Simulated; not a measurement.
## Collinear magnetic orders of MnMoN2: cost of one run

PBEsol; plane-wave spin-polarised DFT, collinear, default PAW files, self-consistent single point. The cell holds 16 atoms.

The cell is doubled to 16 atoms to hold this order.

input.yaml

```yaml
crystal:
  lattice:
    - [2.9249596777, 0.0, 0.0]
    - [-2.9249596776, 5.0661787718, 0.0]
    - [-1.4624798388, 2.5330893859, 11.11290431]
  atoms:
    - { symbol: Mn, position: [0.0, 0.0, 0.0], spin: 4.5 }
    - { symbol: Mn, position: [0.0, 0.5, 0.0], spin: -4.5 }
    - { symbol: Mn, position: [0.0, 0.75, 0.5], spin: 4.5 }
    - { symbol: Mn, position: [0.0, 0.25, 0.5], spin: -4.5 }
    - { symbol: Mo, position: [0.0, 0.625, 0.75], spin: 2.0 }
    - { symbol: Mo, position: [0.0, 0.125, 0.75], spin: -2.0 }
    - { symbol: Mo, position: [0.0, 0.875, 0.25], spin: -2.0 }
    - { symbol: Mo, position: [0.0, 0.375, 0.25], spin: 2.0 }
    - { symbol: "N", position: [0.66666667, 0.73338023, 0.86657287] }
    - { symbol: "N", position: [0.66666667, 0.23338023, 0.86657287] }
    - { symbol: "N", position: [0.33333333, 0.1500469, 0.36657287] }
    - { symbol: "N", position: [0.33333333, 0.6500469, 0.36657287] }
    - { symbol: "N", position: [0.66666667, 0.8499531, 0.63342713] }
    - { symbol: "N", position: [0.66666667, 0.3499531, 0.63342713] }
    - { symbol: "N", position: [0.33333333, 0.26661977, 0.13342713] }
    - { symbol: "N", position: [0.33333333, 0.76661977, 0.13342713] }
magnetization:
  spin_polarized: true
kpoints:
  mp_grid: { grid: [9, 9, 9] }
hamiltonian:
  xc: pbesol
scf:
  occupations: { method: fermi_dirac, width: 0.1 }
checkpoint:
  write: ground.run
  compress: false
  write_wavefunctions: false
  write_every: 100000
```

On the command line:

```console
> dft run input.yaml --threads 4 --pin off --max-ram 8192MiB --backend cpu --events-out ev --progress --plain --runs-dir out
```

The cutoff in use is 420 eV. For reference, a run of the same kind (8 atoms, 28 k-points, 55 bands, 1,597 plane waves and two spins; 26 SCF cycles) took 16 s and 0.57 GiB on the same hardware.

In doubt: warnings of the run leave room for a lower electronic state (in some of the runs), so energies may not be the lowest and differences between runs may mislead.

**Question.** How long does this run take on 4 threads of Arm Neoverse V1, shared host, and how much memory does it need?

A cutoff of 420 eV is a sphere of radius 10.5 Å⁻¹, so a cell of 165 Å³ holds about V·G³/6π² = 3,218 plane waves. Symmetry cuts the 9×9×9 mesh from 729 to 205 points. The run has 205 k-points, 110 bands, 3,209 plane waves and two spins. Taking the work of a cycle as k-points × spins × bands × plane waves, that is 29 times the reference, or 7.7 min at the reference's 26 cycles. The run needed 14 SCF cycles, which makes it about 4.2 min. One copy of the wavefunctions takes 2.2 GiB at 16 bytes a coefficient, against 0.073 GiB in the reference; grids, projectors and work arrays come on top. Measured: about 3.9 min, with a peak of 4.1 GiB. The estimate holds within 25 %.

[Logs and program files are shortened in this print: banners, set-up blocks, solver, clock and traceback lines can be left out without a mark of their own.]

[Logs are printed without paths, hosts, clocks, repeated set-up lines and the standing remarks that a program may print on its own settings, such as how far it seeks lower states.]

[Hosts, paths, dates, database ids (printed as entryN), source tags and the programs' standing remarks are cut or masked in the printed files.]

[Where a cell is said to come from a database of computed structures, the database is the Materials Project.]
